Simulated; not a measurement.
# Formation energy and levels of the vacancy V_F in BaLiF3 (Pm-3m), part 2 of 2

Wanted: the transition levels of a vacancy in BaLiF3 (Pm-3m), from a cell of 80 host atoms with 1 F taken out.

Place-levels on PBEsol runs: charge-transition levels and formation energies with image-charge correction and potential alignment at the atomic sites.

So far. Step 3 (Placing the levels, PBEsol): Under PBEsol the gap is 6.62 eV, (+1/0) 5.73, (0/−1) 6.64 (outside the gap) eV.

### Step 4. Effect of the sampling

The relaxations' own energies give the levels at their sampling, for comparison.

Contents of levels.relax_mesh.yaml:

```yaml
host:
  run: host.relax.run
  levels_from: { run: edges.relax.run }
states: [qm1.relax.run, q0_M1.relax.run, qp1.relax.run, qm1_M2.relax.run]
chemical_potentials:
  F:
    energy: -797.642924
    dataset: <sha256 of the dataset>
```

Started as:

```console
$ dft place-levels levels.relax_mesh.yaml -- --threads 4 --pin off --max-ram 7536MiB
```

Numbers of over 12 decimals in the logs are rounded to 6 here.

Log:

```text
(+1/0) 5.681 eV above the valence edge, 0.935 eV under the conduction edge
(0/-1) 6.503 eV above the valence edge, 0.114 eV under the conduction edge
formation energy of charge +1: +0.784 eV with the Fermi level at the valence edge
formation energy of charge 0: +6.466 eV with the Fermi level at the valence edge
formation energy of charge -1: +12.968 eV with the Fermi level at the valence edge
  edges by pbesol of host.levels_from (edges.relax.run), its mesh sampled to repeats of 27.71 Å (the valence edge +0.003 eV and the conduction edge -0.189 eV from those of the host's own run), gap 6.617 eV; the host is sampled to repeats of 11.20 Å
[... the lines on each state left out ...]
```

Run time: 0.23 s. Hardware: 4 threads of Intel Xeon Platinum 8124M at 3.00GHz (Skylake/Cascade Lake), shared host.

Levels between neighbouring charges, in eV above the valence top:

|  | gap (eV) | (+1/0) | (0/−1) |
| --- | --- | --- | --- |
| one point at (¼, ¼, ¼) | 6.62 | 5.68 | 6.50 |
| a 2×2×2 shifted mesh | 6.62 | 5.73 | 6.64 |

Going from one point at (¼, ¼, ¼) to a 2×2×2 shifted mesh moves the levels that carry no band-filling term by up to 0.14 eV and formation energies against the elements by up to 0.22 eV.

### Step 5. Placing the levels, r2SCAN

r2SCAN on the same structure is run to see how far the result rests on the functional, though not on the errors that semilocal functionals share; the sampling changes too, to one point at (¼, ¼, ¼), so differences hold both changes.

Contents of qm1.r2scan/input.yaml:

```yaml
crystal:
  checkpoint: "../qm1.relax.run"
  host: checkpoint
total_charge: -1
basis:
  ecutwfc: 500
  xc_grid: 2
hamiltonian:
  xc: r2scan
kpoints:
  mp_grid: { grid: [1, 1, 1], shift: [0.25, 0.25, 0.25] }
scf:
  occupations: { method: fermi_dirac, width: 0.01 }
  max_iter: 80
output:
  forces: true
  eigenvalues: true
  charged_corrections:
    epsilon: 2.69
    static_epsilon: 15.66
    defect_position: [0.5, 0.25, 0.75]
  eigenstates: { localisation: true }
  populations: true
  band_densities: [{ bands: [v1, v1] }, { bands: [c1, c1] }]
  write_density: true
  write_potential: true
  volumetric_format: npy
checkpoint:
  write: "../qm1.r2scan.run"
  compress: false
  write_wavefunctions: false
  write_every: 100000
```

Elapsed: 42 s, on 4 threads; peak memory 2.9 GiB.

Contents of levels.r2scan.yaml:

```yaml
host:
  run: host.r2scan.run
  levels_from: { run: edges.r2scan.run }
states: [qm1.r2scan.run, q0_M1.r2scan.run, qp1.r2scan.run, qm1_M2.r2scan.run]
geometry_from:
  qm1.r2scan.run: qm1.relax.run
  q0_M1.r2scan.run: q0_M1.relax.run
  qp1.r2scan.run: qp1.relax.run
  qm1_M2.r2scan.run: qm1_M2.relax.run
chemical_potentials:
  F:
    energy: -806.855705
    dataset: <sha256 of the dataset>
```

Started as:

```console
$ dft place-levels levels.r2scan.yaml -- --threads 4 --pin off --max-ram 7536MiB
```

Log:

```text
(+1/0) 6.127 eV above the valence edge, 1.303 eV under the conduction edge
(0/-1) 7.255 eV above the valence edge, 0.176 eV under the conduction edge
formation energy of charge +1: +0.803 eV with the Fermi level at the valence edge
formation energy of charge 0: +6.930 eV with the Fermi level at the valence edge
formation energy of charge -1: +14.185 eV with the Fermi level at the valence edge
  edges by r2scan of host.levels_from (edges.r2scan.run), its mesh sampled to repeats of 27.71 Å (the valence edge +0.005 eV and the conduction edge -0.188 eV from those of the host's own run), gap 7.430 eV; the host is sampled to repeats of 11.20 Å
[... the lines on each state left out ...]
```

Elapsed: 0.37 s, on 4 threads.

Under r2SCAN the gap is 7.43 eV, (+1/0) 6.13, (0/−1) 7.25 eV.

### Step 6. What a wrong or other choice does

A choice is tested by changing it alone.

levels.try0.yaml is levels.point.yaml with these lines changed:

```diff
-epsilon: 2.69
-static_epsilon: 15.66
+epsilon: 500.0
+static_epsilon: 500.0
```

Started as:

```console
$ dft place-levels levels.try0.yaml -- --threads 4 --pin off --max-ram 7536MiB
```

Log:

```text
(+1/0) 5.818 eV above the valence edge, 0.799 eV under the conduction edge
(0/-1) 6.557 eV above the valence edge, 0.060 eV under the conduction edge
formation energy of charge +1: +0.724 eV with the Fermi level at the valence edge
formation energy of charge 0: +6.542 eV with the Fermi level at the valence edge
formation energy of charge -1: +13.098 eV with the Fermi level at the valence edge
vertical -1 to 0: no energy, since no alignment is typed
vertical +1 to 0: no energy, since no alignment is typed
vertical -1 to 0: no energy, since no alignment is typed
[...]
[... the lines on each state left out ...]
```

Wall time 0.72 s (4 threads of Intel Xeon Platinum 8124M at 3.00GHz (Skylake/Cascade Lake), shared host).

The change: a very large dielectric constant, which removes the point-charge term and changes the alignment.

Levels in eV above the valence top; the changed ones are not the defect's:

|  | gap (eV) | (+1/0) | (0/−1) |
| --- | --- | --- | --- |
| changed | 6.62 | 5.82 | 6.56 |
| as set up | 6.62 | 5.73 | 6.64 |

The largest shift is 0.09 eV.

### Step 7. The ladder

Levels between neighbouring charges, in eV above each run's own valence top:

|  | gap (eV) | (+1/0) | (0/−1) | CPU time a state at this stage (restarts are quicker than cold starts) |
| --- | --- | --- | --- | --- |
| PBEsol, 2×2×2 shifted mesh | 6.62 | 5.73 | 6.64 | 7.5 min |
| r2SCAN on PBEsol structures, (¼, ¼, ¼) | 7.43 | 6.13 | 7.25 | 5.1 min |

### Step 8. Outcome

| Quantity | Value |
| --- | --- |
| gap of the host | 6.62 eV (PBEsol) |
| level (plus 1/0) | 5.73 eV above the valence top |
| level (0/minus 1) | 6.64 eV above the valence top, past the conduction bottom |
| lowest of the charges placed, just above the valence top (0.02 eV) | +1 |
| lowest of the charges placed, just below the conduction bottom (0.02 eV) | 0 |
| lowest formation energy at mid-gap of the charges run, elemental references | 4.12 eV |

What this shows: Of the charges placed (−1, 0 and +1), the lowest changes at 5.73 eV (+1/0) above the valence top, in a gap of 6.62 eV. (0/−1) lies 0.03 eV from a band edge, less than the doubt on such levels. Charges above +1 were not placed, so these runs say nothing of levels that involve them. States placed: +1 at 0 μB; 0 at 1 μB; −1 at 0 μB and 2 μB. Other spin states or structures, where not listed, weren't placed. Going from one point at (¼, ¼, ¼) to a 2×2×2 shifted mesh moves the levels that carry no band-filling term by up to 0.14 eV and formation energies against the elements by up to 0.22 eV. The program doubts the alignment of potentials for at least one state, a sign that the cell is small. Keep in mind: PBEsol makes the gap too small and tends to spread out bound carriers; where a gas molecule sets a chemical potential or the host's formation energy, its binding is uncorrected; spin–orbit coupling, which can matter with heavy atoms, is left out.

[Logs are printed without paths, hosts, clocks, repeated set-up lines and the standing remarks that a program may print on its own settings, such as how far it seeks lower states.]

[Hosts, paths, dates, database ids (printed as entryN), source tags and the programs' standing remarks are cut or masked in the printed files.]

[Where a table of states has a column of steps, it counts the stored structures, which are thinned; the runs took as many ionic steps or more.]

[A defect's name tells the site on which it was built; relaxed atoms can leave that site.]

[For some hosts the program warned that the k-mesh of the response run may be too coarse for force constants and the static dielectric constant; such warnings are not shown here.]
